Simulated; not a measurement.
# Bands by layer and vacuum level of monolayer T-MgBr2, strain +4 %, part 2 of 3

Wanted: the bands by layer, the work function or ionisation potential, and valence spectra of monolayer T-MgBr2, strain +4 %.

DFT, PBEsol, plane-wave PAW, scalar-relativistic; PAW set soft_1.

So far, gap on the k-mesh (eV): step 2 (relaxing the atoms) 4.69.

## Step 3: Layer-resolved bands, DOS and potential (continued)

Peaks of A(k,E) at the labelled points: for each region the eleven nearest the zero at most, each over 6 % of that point's highest, and the highest may be left out; weight and spread sum the levels within three half widths or 0.3 eV, so near peaks share levels. Peaks of the spectral function, the first 40 of 48 rows:

```
point  weight on  E (eV)  A (1/eV)  weight near the peak  rms spread of levels (eV)
    K      total   -2.72     3.383                     1                          0
    K      total   -2.14     6.537                     2                          0
    K      total    -1.4     3.362                     1                          0
    K      total   -0.32     6.386                     2                          0
    K      total     6.5     3.172                     1                          0
    K        top   -2.72     0.983                 0.289                          0
    K        top   -2.14     1.948                 0.595                          0
    K        top    -1.4     1.253                 0.377                          0
    K        top   -0.32     2.062                 0.646                          0
    K        top     6.5      0.73                  0.23                          0
    K     middle   -2.72      0.59                 0.174                          0
    K     middle   -2.14     1.233                 0.381                          0
    K     middle    -1.4     0.175                 0.045                          0
    K     middle   -0.32     0.909                 0.285                          0
    K     middle     6.5     1.197                 0.378                          0
    Γ      total   -2.46     3.211                     1                          0
    Γ      total   -0.36     7.281                     3                      0.111
    Γ      total   -0.02     7.977                     3                      0.064
    Γ      total     4.7       3.2                     1                          0
    Γ      total    5.88     3.239                     1                          0
    Γ        top   -2.46      0.82                 0.254                          0
    Γ        top   -0.36       2.5                 0.987                      0.108
    Γ        top   -0.02     2.821                  1.03                      0.061
    Γ        top     4.7     0.904                 0.282                          0
    Γ        top    5.88     1.034                  0.32                          0
    Γ     middle   -2.46     1.033                 0.324                          0
    Γ     middle   -0.36     0.703                 0.345                      0.117
    Γ     middle   -0.12     0.739                 0.471                      0.154
    Γ     middle     4.7     0.566                 0.178                          0
    Γ     middle    5.88     0.387                  0.12                          0
    M      total   -3.08     3.279                     1                          0
    M      total   -2.46     3.281                     1                          0
    M      total   -1.08     3.764                     2                      0.122
    M      total   -0.86     3.859                     2                      0.122
    M      total    -0.3     6.507                     2                          0
    M      total    5.42     3.206                     1                          0
    M        top   -3.08     0.954                  0.29                          0
    M        top   -2.46     1.028                 0.314                          0
    M        top   -1.08     1.214                 0.638                      0.122
    M        top   -0.86     1.222                 0.638                      0.122
```

The DOS has structure finer than the step of the table below, so its rows give means over 1 eV, whole bins alone (the curve runs from -15.1 to 8.76 eV). Peaks (eV: height): total -12.7: 9.71, -2.3: 4.39, -0.9: 5.33, -0.1: 8.45; Br 4p -2.3: 3.98, -0.9: 5.20, -0.1: 8.38; Br 4s -12.7: 9.60; Mg 3s -13.1: 0.338, -2.8: 0.662, 5.0: 0.231, 6.1: 1.15; Mg 3p* 7.0: 2.39, 7.5: 3.78, 8.2: 4.03, 8.6: 3.70.

* holds the states left over by the projection beside any projected weight of its own. DOS against E, zero at the valence-band maximum; means over each step; values in states/eV/cell:

```
E (eV)    total   Br 4p    Br 4s    Mg 3s  Mg 3p*
   -14  0.00774  3.8e-5  0.00607  0.00163       0
   -13     3.90  0.0162     3.71    0.168       0
   -12   0.0937  1.1e-4   0.0930   5.2e-4       0
   -11        0       0        0        0       0
   -10        0       0        0        0       0
    -9        0       0        0        0       0
    -8        0       0        0        0       0
    -7        0       0        0        0       0
    -6        0       0        0        0       0
    -5        0       0        0        0       0
    -4        0       0        0        0       0
    -3     1.58    1.22   0.0401    0.312  0.0112
    -2     2.64    2.47   0.0347   0.0812  0.0573
    -1     3.80    3.71  0.00389   0.0131  0.0746
     0     3.97    3.94  0.00156  0.00315  0.0314
     1        0       0        0        0       0
     2        0       0        0        0       0
     3        0       0        0        0       0
     4   5.7e-4  8.1e-5   9.2e-5   3.6e-4  3.5e-5
     5    0.288  0.0509   0.0285    0.171  0.0376
     6     1.77   0.334   0.0610    0.912   0.465
     7     1.77  0.0430  0.00631   0.0943    1.62
     8     3.48  0.0577  0.00417   0.0538    3.37
```

This run's widths, added to any smearing of the DOS itself: Gaussian 0.35 eV, Lorentzian 0.2 eV plus 0.03 an eV of depth. Intensity against binding energy, zero at the valence-band maximum; values in % of the maximum within 13 eV:

```
binding energy (eV)  21.2 eV  150 eV  600 eV  1486.7 eV  9251.7 eV
                 -1     2.77    1.97    2.83       2.84      0.871
                  0     75.3    51.2    75.3       75.3       21.7
                  1     67.8    46.5    68.0       68.0       19.7
                  2     40.3    28.8    41.2       41.2       12.5
                  3     22.7    18.8    24.8       24.7       8.09
                  4     1.74    1.49    1.94       1.97      0.730
                  5    0.689   0.712   0.860      0.891      0.418
                  6    0.388   0.545   0.589      0.630      0.381
                  7    0.252   0.540   0.517      0.574      0.434
                  8    0.178   0.648   0.559      0.641      0.573
                  9    0.133   0.923   0.735      0.867      0.867
                 10    0.103    1.60    1.21       1.45       1.55
                 11   0.0824    3.77    2.77       3.36       3.73
                 12        -    19.6    14.2       17.4       19.6
                 13        -    85.4    61.8       75.3       85.0
                 14        -    9.73    7.06       8.58       9.62
                 15        -    2.65    1.94       2.35       2.62
```

Maxima picked by a test of local sharpness, so broad peaks and shoulders can be missing; peaks within 0.45 eV of a curve's cut are left out. Valence peaks, by row:

```
photon energy (eV)  binding energy (eV)  height (% of the maximum within 13 eV)  main shell  its share (%)
              21.2                2.319                                   49.37       Br 4p          99.73
              21.2               0.2191                                     100       Br 4p          99.99
               150                12.77                                     100       Br 4s          99.07
               150                2.369                                   37.62       Br 4p           87.8
               150               0.2191                                   68.06       Br 4p          99.39
               600                12.77                                   72.45       Br 4s          99.01
               600                2.319                                   51.81       Br 4p          94.84
               600               0.2191                                     100       Br 4p           99.8
              1487                12.77                                   88.42       Br 4s          99.28
              1487                2.319                                   51.98       Br 4p          94.52
              1487               0.2191                                     100       Br 4p          99.79
              9252                12.77                                     100       Br 4s          99.78
              9252                2.369                                   16.89       Br 4p          82.88
              9252               0.2191                                   28.87       Br 4p          99.31
```

From the valence-band maximum. The planar mean, electrostatic potential by z:

```
z (Å)  planar mean, electrostatic potential (eV)
  0.0                                       7.57
  0.5                                       7.57
  1.0                                       7.57
  1.5                                       7.57
  2.0                                       7.57
  2.5                                       7.57
  3.0                                       7.57
  3.5                                       7.57
  4.0                                       7.57
  4.5                                       7.57
  5.0                                       7.56
  5.5                                       7.53
  6.0                                       7.33
  6.5                                       6.37
  7.0                                       1.72
  7.5                                      -4.40
  8.0                                      -3.64
  8.5                                      -1.27
  9.0                                      -5.43
  9.5                                      -2.28
 10.0                                      -2.51
 10.5                                      -4.90
 11.0                                     -0.260
 11.5                                       5.74
 12.0                                       7.21
 12.5                                       7.50
 13.0                                       7.56
 13.5                                       7.57
 14.0                                       7.57
 14.5                                       7.57
 15.0                                       7.57
 15.5                                       7.57
 16.0                                       7.57
 16.5                                       7.57
 17.0                                       7.57
 17.5                                       7.57
```

The intensity has structure finer than the step of the table below, so its rows give means over 1 eV, whole bins alone (the curve runs from -15.1 to 1.46 eV). Peaks (eV: height): Br K-beta valence -0.7: 100.0; Br K-beta valence, E along x -0.9: 100.0; Br K-beta valence, E along y -0.9: 100.0; Br K-beta valence, E along z -0.4: 103; Br L3-N1 -12.8: 99.8.

Shapes are the site's partial DOS without matrix elements, which overweights lines from ligand s bands. Intensity against emission energy less the core level's binding energy, zero at the valence-band maximum; means over each step; values in % of the unpolarised maximum:

```
emission energy less the core level's binding energy (eV)  Br K-beta valence  Br K-beta valence, E along x  Br K-beta valence, E along y  Br K-beta valence, E along z  Br L3-N1  Mg L2,3
                                                      -14               1.47                          1.43                          1.43                          1.55      36.7     6.26
                                                      -13               1.76                          1.71                          1.71                          1.87      88.8     25.2
                                                      -12               2.03                          2.00                          2.00                          2.10      55.8     3.70
                                                      -11               2.39                          2.39                          2.39                          2.38      17.6    0.637
                                                      -10               2.93                          2.96                          2.96                          2.87      7.54    0.287
                                                       -9               3.71                          3.77                          3.77                          3.60      4.14    0.178
                                                       -8               4.90                          4.99                          4.99                          4.70      2.63    0.138
                                                       -7               6.78                          6.94                          6.94                          6.44      1.83    0.132
                                                       -6               10.0                          10.3                          10.3                          9.40      1.38    0.164
                                                       -5               16.3                          16.9                          16.9                          15.0      1.15    0.293
                                                       -4               29.6                          31.0                          31.0                          26.9      1.25     1.66
                                                       -3               54.5                          56.8                          56.8                          49.9      2.34     61.9
                                                       -2               80.9                          83.8                          83.8                          75.0      2.14     23.7
                                                       -1               97.5                          98.2                          98.2                          96.1     0.984     3.39
                                                        0               84.2                          79.5                          79.5                          93.7     0.612    0.983
```

Window up to 8.8 eV. Shell moments, by row:

```
element  shell  occupied states an atom  centre of occupied part (eV)  rms width of occupied part (eV)  centre up to the window's top (eV)  rms width up to the window's top (eV)
     Br     4s                    1.945                        -12.61                            1.493                              -12.14                                  3.255
     Br     4p                    5.676                        -1.146                            1.029                             -0.8338                                   1.81
     Mg     3s                   0.5792                        -5.705                             4.78                               2.315                                  6.132
     Mg    3p*                   0.1745                        -1.317                           0.7895                               7.536                                  1.617
```

Measured cost: 9.1 s on 4 threads of Intel Xeon at 2.50GHz (Skylake/Cascade Lake), shared host (SCF, states at listed k-points and DOS, PBEsol, MgBr2, 3 atoms, k-mesh 12×12×1, cutoff 420 eV).

(Part 2 of 3 ends here.)

[Logs are printed without paths, hosts, clocks, repeated set-up lines and the standing remarks that a program may print on its own settings, such as how far it seeks lower states.]

[Hosts, paths, dates, database ids (printed as entryN), source tags and the programs' standing remarks are cut or masked in the printed files.]

[Maps of the electrostatic potential energy from the program leave out the sawtooth potential of an applied field or a dipole correction, so their vacuum need not be flat; work functions include it.]
